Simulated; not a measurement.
**V_C (site 1) (0) in a 108-atom cell of SiC (P6_3mc)**

Aim: the structure, spin and electronic states of V_C (site 1) in SiC (P6_3mc) with charge 0. The model is a cell of 108 host atoms with 1 C taken out.

Main program and level: unnamed code; plane-wave PAW DFT, r2SCAN and PBEsol; relaxation and single points of a defect supercell.

This is a report of a sequence of runs, with most program output left out.

**1. Starting point**

The cell holds 107 atoms: 54 Si and 53 C. Its edges and angles: a = 9.236 Å, b = 9.236 Å, c = 15.108 Å, α = 90.0°, β = 90.0°, γ = 120.0°. It derives from SiC (space group P6_3mc). Nearest the centre at fractional (0.556, 0.444, 0.542): Si88 at 1.89 Å, Si53 at 1.89 Å, Si100 at 1.89 Å, Si51 at 1.89 Å, C47 at 3.08 Å, C94 at 3.08 Å, C106 at 3.08 Å, C11 at 3.08 Å.

The host's dielectric constants go in as inputs: (7.09, 7.09, 7.35) for the electrons alone, (10.43, 10.43, 10.95) with the ions, computed on the host (DFPT, PBEsol, on the r2SCAN cell), and a cell off the functional's own equilibrium shifts the ionic part.

The cell's shortest repeat is 9.2 Å.

**2. Relaxing the atoms, r2SCAN**

Each atom starts 0.05 Å or so off its site in a random direction: a symmetric start keeps its symmetry, and would miss off-centre moves and Jahn–Teller distortions. Forces are taken at one point at (¼, ¼, ¼).

Input file q0.relax/input.yaml:

```yaml
crystal:
  lattice:
    - [3.07866498, 0.0, 0.0]
    - [-1.53933249, 2.66620208, 0.0]
    - [0.0, 0.0, 15.1078644]
  atoms:
    - { symbol: Si, position: [0.33333333, 0.66666667, 0.8329854] }
    - { symbol: Si, position: [0.66666667, 0.33333333, 0.3329854] }
    - { symbol: Si, position: [0.66666667, 0.33333333, 0.66650102] }
    - { symbol: Si, position: [0.33333333, 0.66666667, 0.16650102] }
    - { symbol: Si, position: [0.0, 0.0, 0.49972248] }
    - { symbol: Si, position: [0.0, 0.0, 0.99972248] }
    - { symbol: C, position: [0.0, 0.0, 0.87436694] }
    - { symbol: C, position: [0.0, 0.0, 0.37436694] }
    - { symbol: C, position: [0.33333333, 0.66666667, 0.70799668] }
    - { symbol: C, position: [0.66666667, 0.33333333, 0.20799668] }
    - { symbol: C, position: [0.66666667, 0.33333333, 0.54152848] }
    - { symbol: C, position: [0.33333333, 0.66666667, 0.04152848] }
  supercell: [3, 3, 1]
  defects: [{ vacancy: 58 }]
basis:
  ecutwfc: 500
  xc_grid: 2
hamiltonian:
  xc: r2scan
  pseudopotentials: { kind: paw, paw: { folder: soft_1 } }
kpoints:
  mp_grid: { grid: [1, 1, 1], shift: [0.25, 0.25, 0.25] }
scf:
  occupations: { method: fixed }
  max_iter: 60
output:
  forces: true
  charged_corrections:
    epsilon: [7.09, 7.09, 7.35]
    static_epsilon: [10.43, 10.43, 10.95]
relax:
  f_tol: 0.02
  max_steps: 80
  random_displacement: { amplitude: 0.05, seed: 7303 }
checkpoint:
  write: "../q0.relax.run"
  compress: false
  write_wavefunctions: true
  write_every: 100000
```

Run with:

```console
$ dft run input.yaml --threads 4 --pin off --max-ram 15073MiB --backend cpu --events-out ev --progress --plain --runs-dir out
```

Run time: 2.9 min. Hardware: 4 threads of Arm Neoverse V2, shared host; peak memory 2.9 GiB.

The steps of the relaxation:

```
step  energy less that of the first step (eV)  largest force component (eV/Å)
   1                                   0.0000                          2.2266
   2                                  -3.0158                          1.3660
   3                                  -4.1195                          0.4738
   4                                  -4.2255                          0.1566
   5                                  -4.0735                          0.9203
   6                                  -4.2402                          0.0379
   7                                  -4.2406                          0.0157
```

Relaxation step 5 was tried and not accepted.

The atoms that moved most (Å, from the sites as typed, ahead of the random displacement, the mean shift of all atoms taken out):

```
 atom      dx      dy      dz  length
 Si51  -0.195  -0.137  -0.077   0.250
 Si53   0.016   0.002   0.232   0.233
 Si88   0.019   0.179  -0.064   0.191
Si100   0.158  -0.046  -0.080   0.183
  C92  -0.103  -0.066  -0.100   0.158
  C56   0.061   0.044   0.117   0.139
  C47  -0.030   0.098  -0.005   0.102
  C70   0.063  -0.057  -0.008   0.085
```

The largest force component ends at 0.0157 eV/Å, within the tolerance of 0.02 eV/Å. The energy fell by 4.24 eV, counted from the randomly displaced start.

Neighbours of the ideal centre at the end:

```
 atom  distance (Å)
 Si53         1.810
 Si51         1.823
 Si88         1.845
Si100         1.884
  C92         2.924
  C56         2.953
  C47         2.974
  C70         3.003
```

**3. Single point on the relaxed structure**

Defect states can disperse in a cell of this size, so the energy is taken again at a 2×2×2 shifted mesh, on the relaxed structure. This run also reports how far each state near the gap is spread.

The sampling is now a 2×2×2 shifted mesh.

Input file q0.point/input.yaml:

```yaml
crystal:
  checkpoint: "../q0.relax.run"
  host: checkpoint
basis:
  ecutwfc: 500
  xc_grid: 2
hamiltonian:
  xc: r2scan
  pseudopotentials: { kind: paw, paw: { folder: soft_1 } }
kpoints:
  mp_grid: { grid: [2, 2, 2], shift: [0.5, 0.5, 0.5] }
scf:
  occupations: { method: fermi_dirac, width: 0.01 }
  max_iter: 60
output:
  forces: true
  eigenvalues: true
  charged_corrections:
    epsilon: [7.09, 7.09, 7.35]
    static_epsilon: [10.43, 10.43, 10.95]
    defect_position: [0.555556, 0.444444, 0.541528]
  eigenstates: { localisation: true }
  populations: true
  band_densities: [{ bands: [v1, v1] }, { bands: [c1, c1] }]
  write_density: true
  write_potential: true
  volumetric_format: npy
checkpoint:
  read: "../q0.relax.run"
  write: "../q0.point.run"
  compress: false
  write_wavefunctions: false
  write_every: 100000
```

Wall time 2.9 min (4 threads); peak memory 7.9 GiB; 12 min of CPU time.

Under r2SCAN at a 2×2×2 shifted mesh the largest force component on this structure is 0.21 eV/Å, so it isn't at rest in these settings.

From eigenstates.tsv, first k-point; energies on the run's zero. The participation number counts the atoms that a state is spread over, of 107; bands count from 0.

```
spin  band  energy (eV)  occupation  participation  largest share on  share
both   208        8.663        2.00           70.3               C67   0.03
both   209        8.743        2.00           77.1                C7   0.03
both   210        8.832        2.00           72.2               C81   0.03
both   211        8.884        2.00           70.6               C78   0.03
both   212        9.000        2.00           77.9               C10   0.02
both   213       10.263        2.00           13.3             Si100   0.15
both   214       11.666        0.00           13.5              Si88   0.18
both   215       11.928        0.00           19.4              Si53   0.14
both   216       12.253        0.00           88.1              Si88   0.03
both   217       12.305        0.00           87.9              Si53   0.03
both   218       12.481        0.00           85.3              Si51   0.03
```

Under r2SCAN at the first k-point of a 2×2×2 shifted mesh, the highest filled state is spread over 13 of 107 atoms, and the lowest empty one, 1.40 eV above it, is spread over 13 of 107 atoms.

Valence electrons by atom (Löwdin), nearest atoms first, with the excess over far atoms of the same element, which can also hold differences between inequivalent host sites (the log counts sites from 0):

```
 atom  distance from the centre (Å)  electrons  excess
 Si53                          1.81      3.264   0.320
 Si51                          1.82      3.270   0.327
 Si88                          1.85      3.252   0.308
Si100                          1.88      3.264   0.320
  C92                          2.92      4.924  -0.050
  C56                          2.95      4.936  -0.039
  C47                          2.97      4.923  -0.052
  C70                          3.00      4.923  -0.051
```

Smooth density of the highest filled band in the ac plane at fractional y = 0.444, through the centre, with atoms of Si and C within 0.45 Å of it.

Values in Å⁻³, 13 rows by 16 columns, each cell a mean:
```
0.00 0.00 0.00 0.00 0.00 0.00 0.00 0.00 0.00 0.00 0.00 0.00 0.00 0.00 0.00 0.00
0.00 0.00 0.00 0.00 0.00 0.00 0.00 0.00 0.00 0.00 0.00 0.00 0.00 0.00 0.00 0.00
0.00 0.00 0.00 0.00 0.00 0.00 0.00 0.00 0.00 0.00 0.00 0.00 0.00 0.00 0.00 0.00
0.00 0.00 0.00 0.00 0.00 0.00 0.01 0.01 0.01 0.00 0.00 0.00 0.00 0.00 0.00 0.00
0.00 0.00 0.00 0.00 0.00 0.00 0.01 0.04 0.04 0.02 0.00 0.00 0.00 0.00 0.00 0.00
0.01 0.01 0.02 0.02 0.03 0.01 0.05 0.08 0.05 0.01 0.02 0.02 0.00 0.02 0.02 0.02
0.01 0.01 0.01 0.01 0.02 0.00 0.01 0.01 0.01 0.04 0.11 0.08 0.01 0.02 0.01 0.01
0.00 0.00 0.00 0.00 0.00 0.00 0.00 0.00 0.00 0.01 0.01 0.01 0.00 0.00 0.00 0.00
0.00 0.00 0.00 0.00 0.00 0.00 0.00 0.00 0.00 0.00 0.00 0.00 0.00 0.00 0.00 0.00
0.00 0.00 0.00 0.00 0.00 0.00 0.00 0.00 0.00 0.00 0.00 0.00 0.00 0.00 0.00 0.00
0.00 0.00 0.00 0.00 0.00 0.00 0.00 0.00 0.00 0.00 0.00 0.00 0.00 0.00 0.00 0.00
0.00 0.00 0.00 0.00 0.00 0.00 0.00 0.00 0.00 0.00 0.00 0.00 0.00 0.00 0.00 0.00
0.00 0.00 0.00 0.00 0.00 0.00 0.00 0.00 0.00 0.00 0.00 0.00 0.00 0.00 0.00 0.00
```
Columns run along a (9.2 Å), rows up along c (15.1 Å). Atoms in or near the plane, at fractional coordinates: Si at (0.23, 0.34), Si at (0.22, 0.67), C at (0.22, 0.21), C at (0.22, 0.54), Si at (0.56, 0.33), Si at (0.53, 0.66), C at (0.56, 0.21), Si at (0.89, 0.33), Si at (0.88, 0.66), C at (0.89, 0.21), C at (0.90, 0.54).

Smooth density of the lowest empty band in the ac plane at fractional y = 0.444, through the centre, with atoms of Si and C within 0.45 Å of it.

Ten steps, logarithmic in the rise over the least value, from '0' (0.000 Å⁻³) to '9' (0.064 Å⁻³), each cell a mean:
```
00000000000000000000000000
00000000000000000000000000
00000000000000000000000000
00000000000000000000000000
00001111100000000001111000
00001222211221111111121100
00001232113443222322222100
10000111123443222221111101
11111102222345677653212222
23334222234556678876424432
55557666346765368998547666
66556665358886358998446567
55421221146775457886433224
22210000123443334443222101
00000000001110012232100000
11000000111222123431011011
11110001111121112210111011
10001100000000000000001111
00001111000011110000012210
10000000000011111000000121
11110000011000000000000011
00000000000000000000000000
00000000000000000000000000
00000000000000000000000000
```
Columns run along a (9.2 Å), rows up along c (15.1 Å). Atoms in or near the plane, at fractional coordinates: Si at (0.23, 0.34), Si at (0.22, 0.67), C at (0.22, 0.21), C at (0.22, 0.54), Si at (0.56, 0.33), Si at (0.53, 0.66), C at (0.56, 0.21), Si at (0.89, 0.33), Si at (0.88, 0.66), C at (0.89, 0.21), C at (0.90, 0.54).

Valence density in the ac plane at fractional y = 0.444, through the centre, with atoms of Si and C within 0.45 Å of it. It is the smooth field of the valence electrons, not physical close to the nuclei.

Ten even steps from '_' (0.0 e/Å³) to '@' (1.6 e/Å³), each cell a mean:
```
........__________......__________........__________
......____________......____________....____________
::----..________..----::..________::----..________..
--==--::________::--==--..______..::====::..______..
........________........__________..::::..__________
......____________......____________....____________
::::::::........::::::::::........::::::::........::
::::::::..____::::::::--::..__..::--------::..__..::
..__....................::..........................
______..--**++--..____..........________..::==++==::
......--##@@@@##--..........__________..::++@@@@%%==
::..::--**%%%%**--::......____....::::::--++%%%%%%++
......................__________....................
......____________......__________........__________
::::::::........::::--::::........::::::::........::
::::::::::____..::::::::::..__..::----::--::..__..::
..__................__..............................
______..--++++--..______..==++++::..______::==++==::
......::**@@@@##--......==%%@@@@++::....::++@@@@%%==
::....--++%%%%**--::..::==##%%%%++--....::++%%%%##==
....................................................
......____________......____________....____________
::----..________..----::..________::----::________..
--====::________::--==--..______..::====::..______..
```
Columns run along a (9.2 Å), rows up along c (15.1 Å). Atoms in or near the plane, at fractional coordinates: Si at (0.23, 0.34), Si at (0.22, 0.67), C at (0.22, 0.21), C at (0.22, 0.54), Si at (0.56, 0.33), Si at (0.53, 0.66), C at (0.56, 0.21), Si at (0.89, 0.33), Si at (0.88, 0.66), C at (0.89, 0.21), C at (0.90, 0.54).

**4. Single point, PBEsol**

PBEsol on the same structure is run to see how far the result rests on the functional, though not on the errors that semilocal functionals share. This run also reports how far each state near the gap is spread.

q0.pbesol/input.yaml, as its differences from q0.point/input.yaml of step 3:

```diff
@@ -4,7 +4,7 @@
 basis:
-  ecutwfc: 500
+  ecutwfc: 420
   xc_grid: 2
 hamiltonian:
-  xc: r2scan
-  pseudopotentials: { kind: paw, paw: { folder: soft_1 } }
+  xc: pbesol
+  pseudopotentials: { kind: paw, paw: { folder: soft_1 }, xc_functional: pbe }
 kpoints:
@@ -28,4 +28,3 @@
 checkpoint:
-  read: "../q0.relax.run"
-  write: "../q0.point.run"
+  write: "../q0.pbesol.run"
   compress: false
```

The job ended after 2 min (4 threads; peak memory 6 GiB; 7.9 min of CPU time).

Under PBEsol at a 2×2×2 shifted mesh the largest force component on this structure is 0.28 eV/Å, so it isn't at rest in these settings.

Under PBEsol at the first k-point of a 2×2×2 shifted mesh, the highest filled state is spread over 14 of 107 atoms, and the lowest empty one, 1.16 eV above it, is spread over 16 of 107 atoms.

Smooth density of the highest filled band in the ac plane at fractional y = 0.444, through the centre, with atoms of Si and C within 0.45 Å of it.

Ten steps, logarithmic in the rise over the least value, from '_' (0.00 Å⁻³) to '@' (0.11 Å⁻³), each cell a mean:
```
____________________________________________________
____________________________________________________
____________________________________________________
____________________________________________________
________________....______....______________________
______________....____::------..____________________
__________________..--++++++==::__....______________
______________....::----======--::..______..________
____________....__::++##%%%%##**==::________..______
--::::::::::==--::++##@@@@@@%%**--..::....--==::::--
++==++**##**%%##==++##%%%%##++--++##**++--**%%**##**
++++++****++####++--++**++--==##@@@@@@##--**##++****
--------::..::--::....::..--++##@@@@@@##--::--::..::
__....____________________::==++++++==::__......____
______________________......__..::::::::..__________
____________________..::::..__::==--::__......______
______________________....____..::..____....____....
____________________________________________..::::..
______________________________..__________..----..__
______________________________....____________::::..
________________________________________________....
____________________________________________________
____________________________________________________
____________________________________________________
```
Columns run along a (9.2 Å), rows up along c (15.1 Å). Atoms in or near the plane, at fractional coordinates: Si at (0.23, 0.34), Si at (0.22, 0.67), C at (0.22, 0.21), C at (0.22, 0.54), Si at (0.56, 0.33), Si at (0.53, 0.66), C at (0.56, 0.21), Si at (0.89, 0.33), Si at (0.88, 0.66), C at (0.89, 0.21), C at (0.90, 0.54).

**5. Summary of results**

```json
{
  "charge": "0",
  "total moment": "none, the run has no spin polarisation",
  "energy gained in the first finished relaxation of this state as set up": "4.24 eV, from the randomly displaced start",
  "largest displacement from the ideal sites (r2SCAN)": "0.25 Å",
  "atoms nearest to the centre (r2SCAN)": "Si 1.81, Si 1.82, Si 1.85, Si 1.88, C 2.92, C 2.95, C 2.97, C 3.00 Å",
  "highest filled state at the first k-point (r2SCAN, 2×2×2 shifted mesh)": "spread over 13 of 107 atoms",
  "lowest empty state at the first k-point (r2SCAN, 2×2×2 shifted mesh)": "1.40 eV above it, spread over 13 of 107 atoms",
  "highest filled state at the first k-point (PBEsol, 2×2×2 shifted mesh)": "spread over 14 of 107 atoms",
  "lowest empty state at the first k-point (PBEsol, 2×2×2 shifted mesh)": "1.16 eV above it, spread over 16 of 107 atoms"
}
```

In words: At charge 0 the cell relaxes by 4.24 eV from its start (a figure that depends in part on that start) in its first finished relaxation; after the last one (r2SCAN) atoms stand up to 0.25 Å from the ideal sites; at the first k-point (r2SCAN, 2×2×2 shifted mesh) the highest filled state is spread over 13 of 107 atoms and the lowest empty one lies 1.40 eV above it. place-levels (r2SCAN) holds charge 0 at 0 μB (lowest) and 2 μB (0.20 eV over the lowest), and puts (+1/0) at 1.41 eV and (0/−1) at 2.40 eV (no change of the lowest state) above the valence top, with a gap of 2.37 eV. The energy fell by 4.241 eV from the randomly displaced start; against the sites as typed, Si51 ends farthest off, by 0.25 Å, once the mean shift is taken out. Under r2SCAN at a 2×2×2 shifted mesh the largest force component on this structure is 0.21 eV/Å, so it isn't at rest in these settings. What this leaves open (r2SCAN results): r2SCAN makes the gap too small and tends to spread out bound carriers; force components of up to 0.21 eV/Å remain in a run at the final settings.

[Logs are printed without paths, hosts, clocks, repeated set-up lines and the standing remarks that a program may print on its own settings, such as how far it seeks lower states.]

[Hosts, paths, dates, database ids (printed as entryN), source tags and the programs' standing remarks are cut or masked in the printed files.]

[A defect's name tells the site on which it was built; relaxed atoms can leave that site.]

[For some hosts the program warned that the k-mesh of the response run may be too coarse for force constants and the static dielectric constant; such warnings are not shown here.]
